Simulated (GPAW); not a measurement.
**Cost against accuracy in the optics of MnHg**

How far do the settings move the optical read-outs of MnHg?

Program: GPAW 26.7.0. Level of theory: DFT, RPBE, plane-wave PAW (GPAW data sets), scalar-relativistic, RPA, optical limit. Results are calculated unless marked as measured.

### Step 1. Starting point

The structure is tetragonal, space group P4/mmm (No. 123). The conventional cell has a = 3.288 Å, b = 3.288 Å, c = 3.313 Å, α = 90.00°, β = 90.00°, γ = 90.00°. Nearest to Hg lie 8 Mn at 2.85 Å. Nearest to Mn lie 8 Hg at 2.85 Å. Farther neighbours are not listed.

### Step 2. Ground state

The self-consistent density comes first; it also tells whether there is a gap, which decides the occupations and the need for a Drude term.

This step: DFT, RPBE, plane-wave PAW (GPAW data sets), scalar-relativistic, ground state (GPAW 26.7.0).

Contents of gs.py:

```python
from ase import Atoms
from ase.dft.bandgap import bandgap
from gpaw import GPAW, PW, FermiDirac

atoms = Atoms(['Hg', 'Mn'],
              cell=[[3.288000000000, 0.000000000000, 0.000000000000],
                    [0.000000000000, 3.288000000000, 0.000000000000],
                    [0.000000000000, 0.000000000000, 3.313000000000]],
              scaled_positions=[[0.000000000000, 0.000000000000, 0.000000000000],
                                [0.500000000000, 0.500000000000, 0.500000000000]],
              pbc=[True, True, True])
atoms.set_initial_magnetic_moments([0.0, 4.0])
atoms.calc = GPAW(mode=PW(500), xc='RPBE', kpts={'size': (7, 7, 7), 'gamma': True},
                  occupations=FermiDirac(0.05), maxiter=150, txt='gs.txt')
print('energy (eV)', atoms.get_potential_energy())
print('Fermi level (eV)', atoms.calc.get_fermi_level())
print('valence electrons', atoms.calc.get_number_of_electrons())
print('gap (eV)', bandgap(atoms.calc, output=None)[0])
print('direct gap (eV)', bandgap(atoms.calc, direct=True, output=None)[0])
print('moments', atoms.get_magnetic_moments().round(3).tolist())
atoms.calc.write('gs.gpw')
```

Command:

```sh
$ OMP_NUM_THREADS=1 python gs.py
```

Numbers of over 12 decimals in the logs are rounded to 6 here.

Log:

```text
__  _  _
 | _ |_)|_||  |
 |__||  | ||/\| - 26.7.0

Versions:
  Python: 3.12.14
  ASE:    3.29.0
  Numpy:  2.5.5
  Scipy:  1.18.1
  Libxc:  7.0.0

Input parameters:
  mode=PW(ecut=500.0),
  kpts=MonkhorstPack(size=(7, 7, 7), gamma=True),
  maxiter=150,
  occupations=Occupations(name='fermi-dirac', width=0.05, fixmagmom=False),
  xc=XC(name='RPBE')

Diagonalizing LCAO Hamiltonian
Converting LCAO to pw mode
   .-------.
[...]
|         22 |        19.953 |     0.000 |        20.944 |     0.000 |
|        ... |               |           |               |           |
|         24 |        29.663 |     0.000 |        25.406 |     0.000 |

No gap
No difference between direct/indirect transitions

--- standard output ---
energy (eV) -9.084134
Fermi level (eV) 8.791466
valence electrons 33.0
gap (eV) 0.0
direct gap (eV) 0.0
moments [-0.036, 3.746]
[key lines of the parts left out:]
Converged in 11 steps
Free energy:      -9.087113
dipole moment: (-11.485987, -11.485987, -11.573319)  # |e|*Ang
```

Run time: 34 s. Hardware: 1 thread of Arm Neoverse V2, shared host; peak memory 0.17 GiB.

Numbers from this step:

```
energy       : -9.084 eV
Fermi energy : 8.791 eV
electrons    : 33
site moments : -0.036, 3.746 μB
```

There are states at the Fermi level within the smearing, so the occupations stay smeared and the carriers get a Drude term.

### Step 3. Bands for the response

At the fixed density, many empty bands are solved on the mesh of the response, since the spectrum sums over them.

This step: DFT, RPBE, plane-wave PAW (GPAW data sets), scalar-relativistic, bands at fixed density (GPAW 26.7.0).

Contents of nscf.py:

```python
from ase.dft.bandgap import bandgap
from gpaw import GPAW, FermiDirac

calc = GPAW('gs.gpw').fixed_density(kpts={'size': (12, 12, 12), 'gamma': True}, nbands=43, convergence={'bands': 37},
                                    occupations=FermiDirac(0.05), txt='nscf.txt')
print('gap (eV)', bandgap(calc, output=None)[0])
print('direct gap (eV)', bandgap(calc, direct=True, output=None)[0])
print('top band over the Fermi level (eV)', min(calc.get_eigenvalues(kpt=k)[36] for k in range(len(calc.get_ibz_k_points()))) - calc.get_fermi_level())
calc.write('full.gpw', mode='all')
```

Command:

```sh
$ OMP_NUM_THREADS=1 python nscf.py
```

Log:

```text
Diagonalizing LCAO Hamiltonian
Converting LCAO to pw mode
convergence criteria:
- Maximum integral of absolute [eigenst]ate change: 4e-08 eV^2 / valence electron
maximum number of iterations: 150

SCF iterations
|iter     |      energy | eigst |  dens |  magmom |
|iter:   1||             | +3.12 |       |  +3.9075|
|iter:   2||             | +1.69 |       |  +3.9075|
|iter:   3||             | +0.72 |       |  +3.9075|
[...]
|iter:  10||             | -5.81 |       |  +3.9075|
|iter:  11||             | -6.72 |       |  +3.9075|
|iter:  12||             | -7.44c|       |  +3.9075|
SCF steps: 12
  __  _  _
 | _ |_)|_||  |
 |__||  | ||/\| - 26.7.0

Versions:
  Python: 3.12.14
  ASE:    3.29.0
  Numpy:  2.5.5
  Scipy:  1.18.1
  Libxc:  7.0.0

Input parameters:
  mode=PW(ecut=500.0),
  convergence={'bands': 37},
  gpts=array([18, 18, 18]),
  kpts=MonkhorstPack(size=(12, 12, 12), gamma=True),
  maxiter=150,
  nbands=43,
  occupations=Occupations(name='fermi-dirac', width=0.05, fixmagmom=False),
  parallel={},
  xc=XC(name='RPBE')

--- standard output ---
gap (eV) 0.0
direct gap (eV) 0.0
top band over the Fermi level (eV) 28.046360
```

Run time: 4.5 min. Hardware: 1 thread; peak memory 0.45 GiB.

### Step 4. Dielectric function, RPA

Transitions between filled and empty bands, summed over the zone, give the optical response, so mesh, band count and broadening shape it.

The induced potential is part of this response.

This step: DFT, RPBE, plane-wave PAW (GPAW data sets), scalar-relativistic, RPA, optical limit (GPAW 26.7.0).

Contents of df.py:

```python
from gpaw.response.df import DielectricFunction

df = DielectricFunction('full.gpw', frequencies={'type': 'nonlinear', 'domega0': 0.03, 'omega2': 8},
                        ecut=50,
                        eta=0.05,
                        nbands=37,
                        rate=0.05,
                        txt='df.txt')
for direction in ['x', 'z']:
    df.get_dielectric_function(xc='RPA', direction=direction, filename=f'df_{direction}.csv')
```

Command:

```sh
$ OMP_NUM_THREADS=1 python df.py
```

Log:

```text
Using integrator: PointIntegrator
NonLinearFrequencyDescriptor(from 0.000 to 116.147 eV, 553 points)
Nonperiodic BCs:  [False False False]
Using integrator: PointIntegrator
NonLinearFrequencyDescriptor(from 0.000 to 116.147 eV, 553 points)
Nonperiodic BCs:  [False False False]
Using integrator: PointIntegrator

Calculating chi0 body with:
    Ground state adapter containing:
    Number of spins: 2
    Number of kpoints: 1728
    Number of irreducible kpoints: 196
    Number of completely occupied states: 13
    Number of partially occupied states: 19

[...]
Integral kind: spectral function wings

Calculating drude chi0 with:
    Number of frequency points:553
    Plasma frequency decay rate: 0.05 eV

    Ground state adapter containing:
    Number of spins: 2
    Number of kpoints: 1728
    Number of irreducible kpoints: 196
    Number of completely occupied states: 13
    Number of partially occupied states: 19

Symmetries of q_c:
    Direct symmetries (Uq -> q): 16
    Indirect symmetries (TUq -> q): 0
In total 16 allowed symmetries.

196 groups of equivalent kpoints. 88.657407% reduction.

Integral kind: intraband
Plasma frequency:
[[7.23-0.j 0.  +0.j 0.  +0.j]
 [0.  +0.j 7.23-0.j 0.  +0.j]
 [0.  +0.j 0.  +0.j 6.78-0.j]]
```

It took 54 s on 1 thread; peak memory 0.29 GiB.

The Im ε has structure finer than the step of the table below, so its rows give means over 0.5 eV, whole bins alone (the curve runs from 0.305 to 19.9 eV). Peaks (eV: height): E ∥ x 2.17: 14.5, 4.56: 19.3.

Sum at mesh points, not converged in k. Im ε against photon energy; means over each step:

| photon energy (eV) | E ∥ x | E ∥ z |
| --- | --- | --- |
| 1.0 | 19.1 | 18.2 |
| 1.5 | 9.29 | 9.18 |
| 2.0 | 11.3 | 11.1 |
| 2.5 | 8.93 | 8.96 |
| 3.0 | 10.3 | 10.2 |
| 3.5 | 9.63 | 9.52 |
| 4.0 | 12.1 | 12.0 |
| 4.5 | 14.5 | 14.5 |
| 5.0 | 7.43 | 7.49 |
| 5.5 | 4.76 | 4.78 |
| 6.0 | 4.06 | 4.00 |
| 6.5 | 3.38 | 3.39 |
| 7.0 | 3.34 | 3.26 |
| 7.5 | 2.36 | 2.33 |
| 8.0 | 2.13 | 2.15 |
| 8.5 | 2.36 | 2.31 |
| 9.0 | 1.73 | 1.72 |
| 9.5 | 1.17 | 1.19 |
| 10.0 | 1.07 | 1.09 |
| 10.5 | 1.17 | 1.13 |
| 11.0 | 0.959 | 0.964 |
| 11.5 | 0.914 | 0.903 |
| 12.0 | 0.925 | 0.923 |
| 12.5 | 0.960 | 0.940 |
| 13.0 | 0.936 | 0.949 |
| 13.5 | 0.900 | 0.888 |
| 14.0 | 0.911 | 0.908 |
| 14.5 | 0.945 | 0.952 |
| 15.0 | 0.888 | 0.894 |
| 15.5 | 0.760 | 0.753 |
| 16.0 | 0.675 | 0.672 |
| 16.5 | 0.688 | 0.717 |
| 17.0 | 0.646 | 0.648 |
| 17.5 | 0.577 | 0.576 |
| 18.0 | 0.541 | 0.531 |
| 18.5 | 0.577 | 0.589 |
| 19.0 | 0.605 | 0.631 |
| 19.5 | 0.651 | 0.632 |

### Step 5. Fewer bands

Transitions reach only as high as the empty bands summed, and the bands left out also lower the static response.

Edit df.py of step 4 so:

```diff
@@ -5,6 +5,6 @@
                         eta=0.05,
-                        nbands=37,
+                        nbands=23,
                         rate=0.05,
                         txt='df.txt')
-for direction in ['x', 'z']:
+for direction in ['x']:
     df.get_dielectric_function(xc='RPA', direction=direction, filename=f'df_{direction}.csv')
```

Command:

```sh
$ OMP_NUM_THREADS=1 python df.py
```

Log:

```text
Using integrator: PointIntegrator
NonLinearFrequencyDescriptor(from 0.000 to 96.040 eV, 537 points)
Nonperiodic BCs:  [False False False]
Using integrator: PointIntegrator
NonLinearFrequencyDescriptor(from 0.000 to 96.040 eV, 537 points)
Nonperiodic BCs:  [False False False]
Using integrator: PointIntegrator

Calculating chi0 body with:
    Ground state adapter containing:
    Number of spins: 2
    Number of kpoints: 1728
    Number of irreducible kpoints: 196
    Number of completely occupied states: 13
    Number of partially occupied states: 19

[...]
Integral kind: spectral function wings

Calculating drude chi0 with:
    Number of frequency points:537
    Plasma frequency decay rate: 0.05 eV

    Ground state adapter containing:
    Number of spins: 2
    Number of kpoints: 1728
    Number of irreducible kpoints: 196
    Number of completely occupied states: 13
    Number of partially occupied states: 19

Symmetries of q_c:
    Direct symmetries (Uq -> q): 16
    Indirect symmetries (TUq -> q): 0
In total 16 allowed symmetries.

196 groups of equivalent kpoints. 88.657407% reduction.

Integral kind: intraband
Plasma frequency:
[[7.23-0.j 0.  +0.j 0.  +0.j]
 [0.  +0.j 7.23-0.j 0.  +0.j]
 [0.  +0.j 0.  +0.j 6.78-0.j]]
```

It took 31 s on 1 thread; peak memory 0.29 GiB.

The runs together. Table of Im ε by photon energy; read off at these points:

| photon energy (eV) | base run | fewer bands |
| --- | --- | --- |
| 0.50 | 71.9 | 71.9 |
| 1.00 | 19.5 | 19.4 |
| 1.50 | 9.53 | 9.49 |
| 2.00 | 12.0 | 12.0 |
| 2.17 | 14.5 | 14.4 |
| 2.50 | 9.86 | 9.81 |
| 3.00 | 10.8 | 10.7 |
| 3.50 | 11.3 | 11.2 |
| 4.00 | 13.6 | 13.5 |
| 4.50 | 18.2 | 18.0 |
| 4.56 | 19.3 | 19.1 |
| 5.00 | 7.36 | 7.32 |
| 5.50 | 5.38 | 5.35 |
| 6.00 | 4.14 | 4.08 |
| 6.50 | 3.19 | 3.16 |
| 7.00 | 3.23 | 3.21 |
| 7.50 | 2.42 | 2.38 |
| 8.00 | 2.03 | 2.00 |
| 8.50 | 2.29 | 2.28 |
| 9.00 | 1.76 | 1.77 |
| 9.50 | 1.14 | 1.11 |
| 10.00 | 1.05 | 1.02 |
| 10.50 | 1.21 | 1.19 |
| 11.00 | 0.937 | 0.848 |
| 11.50 | 0.883 | 0.799 |
| 12.00 | 0.881 | - |
| 12.50 | 0.980 | - |
| 13.00 | 0.947 | - |
| 13.50 | 0.896 | - |
| 14.00 | 0.893 | - |
| 14.50 | 0.973 | - |
| 15.00 | 0.908 | - |
| 15.50 | 0.746 | - |
| 16.00 | 0.661 | - |
| 16.50 | 0.705 | - |
| 17.00 | 0.653 | - |
| 17.50 | 0.594 | - |
| 18.00 | 0.540 | - |
| 18.50 | 0.569 | - |
| 19.00 | 0.587 | - |
| 19.50 | 0.648 | - |

### Step 6. Carrier damping, 0.4 eV

The carriers' scattering rate is a typed number in the Drude term.

Edit df.py of step 5 so:

```diff
@@ -5,4 +5,4 @@
                         eta=0.05,
-                        nbands=23,
-                        rate=0.05,
+                        nbands=37,
+                        rate=0.4,
                         txt='df.txt')
```

Command:

```sh
$ OMP_NUM_THREADS=1 python df.py
```

Log:

```text
Using integrator: PointIntegrator
NonLinearFrequencyDescriptor(from 0.000 to 116.147 eV, 553 points)
Nonperiodic BCs:  [False False False]
Using integrator: PointIntegrator
NonLinearFrequencyDescriptor(from 0.000 to 116.147 eV, 553 points)
Nonperiodic BCs:  [False False False]
Using integrator: PointIntegrator

Calculating chi0 body with:
    Ground state adapter containing:
    Number of spins: 2
    Number of kpoints: 1728
    Number of irreducible kpoints: 196
    Number of completely occupied states: 13
    Number of partially occupied states: 19

[...]
Integral kind: spectral function wings

Calculating drude chi0 with:
    Number of frequency points:553
    Plasma frequency decay rate: 0.4 eV

    Ground state adapter containing:
    Number of spins: 2
    Number of kpoints: 1728
    Number of irreducible kpoints: 196
    Number of completely occupied states: 13
    Number of partially occupied states: 19

Symmetries of q_c:
    Direct symmetries (Uq -> q): 16
    Indirect symmetries (TUq -> q): 0
In total 16 allowed symmetries.

196 groups of equivalent kpoints. 88.657407% reduction.

Integral kind: intraband
Plasma frequency:
[[7.23-0.j 0.  +0.j 0.  +0.j]
 [0.  +0.j 7.23-0.j 0.  +0.j]
 [0.  +0.j 0.  +0.j 6.78-0.j]]
```

Elapsed: 54 s, on 1 thread; peak memory 0.29 GiB.

The runs together. Table of Im ε by photon energy; read off at these points:

| photon energy (eV) | base run | carrier damping, 0.4 eV |
| --- | --- | --- |
| 1.0 | 19.5 | - |
| 2.0 | 12.0 | 16.2 |
| 2.2 | 13.7 | 16.9 |
| 3.0 | 10.8 | 12.1 |
| 3.5 | 11.3 | 12.1 |
| 4.0 | 13.6 | 14.1 |
| 4.6 | 17.4 | 17.7 |
| 5.0 | 7.36 | 7.64 |
| 6.0 | 4.14 | 4.31 |
| 7.0 | 3.23 | 3.33 |
| 8.0 | 2.03 | 2.10 |
| 9.0 | 1.76 | 1.81 |
| 10.0 | 1.05 | 1.09 |
| 11.0 | 0.937 | 0.964 |
| 12.0 | 0.881 | 0.903 |
| 13.0 | 0.947 | 0.963 |
| 14.0 | 0.893 | 0.906 |
| 15.0 | 0.908 | 0.919 |
| 16.0 | 0.661 | 0.670 |
| 17.0 | 0.653 | 0.661 |
| 18.0 | 0.540 | 0.546 |
| 19.0 | 0.587 | 0.592 |

### Step 7. Tetrahedron sum

Tetrahedron integration interpolates energies linearly between mesh points.

Edit df.py of step 6 so:

```diff
@@ -6,3 +6,4 @@
                         nbands=37,
-                        rate=0.4,
+                        integrationmode='tetrahedron integration',
+                        rate=0.05,
                         txt='df.txt')
```

Command:

```sh
$ OMP_NUM_THREADS=1 python df.py
```

Log:

```text
Using integrator: TetrahedronIntegrator
NonLinearFrequencyDescriptor(from 0.000 to 116.147 eV, 553 points)
Nonperiodic BCs:  [False False False]
Using integrator: TetrahedronIntegrator
NonLinearFrequencyDescriptor(from 0.000 to 116.147 eV, 553 points)
Nonperiodic BCs:  [False False False]
Using integrator: TetrahedronIntegrator

Calculating chi0 body with:
    Ground state adapter containing:
    Number of spins: 2
    Number of kpoints: 1728
    Number of irreducible kpoints: 196
    Number of completely occupied states: 13
    Number of partially occupied states: 19

[...]
In total 16 allowed symmetries.

196 groups of equivalent kpoints. 88.657407% reduction.

Calculating drude chi0 with:
    Number of frequency points:553
    Plasma frequency decay rate: 0.05 eV

    Ground state adapter containing:
    Number of spins: 2
    Number of kpoints: 1728
    Number of irreducible kpoints: 196
    Number of completely occupied states: 13
    Number of partially occupied states: 19

Symmetries of q_c:
    Direct symmetries (Uq -> q): 16
    Indirect symmetries (TUq -> q): 0
In total 16 allowed symmetries.

196 groups of equivalent kpoints. 88.657407% reduction.

Plasma frequency:
[[6.42+0.j 0.  +0.j 0.  +0.j]
 [0.  +0.j 6.42+0.j 0.  +0.j]
 [0.  +0.j 0.  +0.j 6.41+0.j]]
```

Wall time 66 s (1 thread); peak memory 0.29 GiB.

The tetrahedron sum gives smoother curves; where it departs from the point sum, at least one of the two isn't converged on this mesh.

The Im ε has structure finer than the step of the table below, so its rows give means over 0.5 eV, whole bins alone (the curve runs from 0.305 to 19.9 eV). Peaks (eV: height): base run 2.17: 14.5, 4.56: 19.3; tetrahedron sum 4.56: 16.7.

The runs together. Im ε against photon energy; means over each step:

| photon energy (eV) | base run | tetrahedron sum |
| --- | --- | --- |
| 1.0 | 19.1 | 24.8 |
| 1.5 | 9.29 | 14.0 |
| 2.0 | 11.3 | 10.7 |
| 2.5 | 8.93 | 10.4 |
| 3.0 | 10.3 | 10.1 |
| 3.5 | 9.63 | 10.4 |
| 4.0 | 12.1 | 10.1 |
| 4.5 | 14.5 | 14.5 |
| 5.0 | 7.43 | 8.93 |
| 5.5 | 4.76 | 5.07 |
| 6.0 | 4.06 | 4.19 |
| 6.5 | 3.38 | 3.91 |
| 7.0 | 3.34 | 3.10 |
| 7.5 | 2.36 | 2.62 |
| 8.0 | 2.13 | 2.40 |
| 8.5 | 2.36 | 2.13 |
| 9.0 | 1.73 | 1.78 |
| 9.5 | 1.17 | 1.26 |
| 10.0 | 1.07 | 1.13 |
| 10.5 | 1.17 | 1.09 |
| 11.0 | 0.959 | 1.01 |
| 11.5 | 0.914 | 0.953 |
| 12.0 | 0.925 | 0.960 |
| 12.5 | 0.960 | 0.948 |
| 13.0 | 0.936 | 0.912 |
| 13.5 | 0.900 | 0.935 |
| 14.0 | 0.911 | 0.935 |
| 14.5 | 0.945 | 0.919 |
| 15.0 | 0.888 | 0.887 |
| 15.5 | 0.760 | 0.770 |
| 16.0 | 0.675 | 0.700 |
| 16.5 | 0.688 | 0.669 |
| 17.0 | 0.646 | 0.608 |
| 17.5 | 0.577 | 0.588 |
| 18.0 | 0.541 | 0.578 |
| 18.5 | 0.577 | 0.585 |
| 19.0 | 0.605 | 0.617 |
| 19.5 | 0.651 | 0.654 |

### Step 8. Local-field cutoff, 20 eV

The size of the dielectric matrix is changed.

Contents of df.py:

```python
from gpaw.response.df import DielectricFunction

df = DielectricFunction('full.gpw', frequencies={'type': 'nonlinear', 'domega0': 0.03, 'omega2': 8},
                        ecut=20,
                        eta=0.05,
                        nbands=37,
                        rate=0.05,
                        txt='df.txt')
for direction in ['z']:
    df.get_dielectric_function(xc='RPA', direction=direction, filename=f'df_{direction}.csv')
```

Command:

```sh
$ OMP_NUM_THREADS=1 python df.py
```

Log:

```text
Using integrator: PointIntegrator
NonLinearFrequencyDescriptor(from 0.000 to 116.147 eV, 553 points)
Nonperiodic BCs:  [False False False]
Using integrator: PointIntegrator
NonLinearFrequencyDescriptor(from 0.000 to 116.147 eV, 553 points)
Nonperiodic BCs:  [False False False]
Using integrator: PointIntegrator

Calculating chi0 body with:
    Ground state adapter containing:
    Number of spins: 2
    Number of kpoints: 1728
    Number of irreducible kpoints: 196
    Number of completely occupied states: 13
    Number of partially occupied states: 19

[...]
Integral kind: spectral function wings

Calculating drude chi0 with:
    Number of frequency points:553
    Plasma frequency decay rate: 0.05 eV

    Ground state adapter containing:
    Number of spins: 2
    Number of kpoints: 1728
    Number of irreducible kpoints: 196
    Number of completely occupied states: 13
    Number of partially occupied states: 19

Symmetries of q_c:
    Direct symmetries (Uq -> q): 16
    Indirect symmetries (TUq -> q): 0
In total 16 allowed symmetries.

196 groups of equivalent kpoints. 88.657407% reduction.

Integral kind: intraband
Plasma frequency:
[[7.23-0.j 0.  +0.j 0.  +0.j]
 [0.  +0.j 7.23-0.j 0.  +0.j]
 [0.  +0.j 0.  +0.j 6.78-0.j]]
```

Run time: 56 s. Hardware: 1 thread; peak memory 0.27 GiB.

The local-field cutoff is low, so local fields may not be converged.

(Part 1 of 2 ends here.)

[Machine, clock and banner lines and Python warnings are left out of the logs.]

[Logs are printed without paths, hosts, clocks, repeated set-up lines and the standing remarks that a program may print on its own settings, such as how far it seeks lower states.]

[Hosts, paths, dates, database ids (printed as entryN), source tags and the programs' standing remarks are cut or masked in the printed files.]
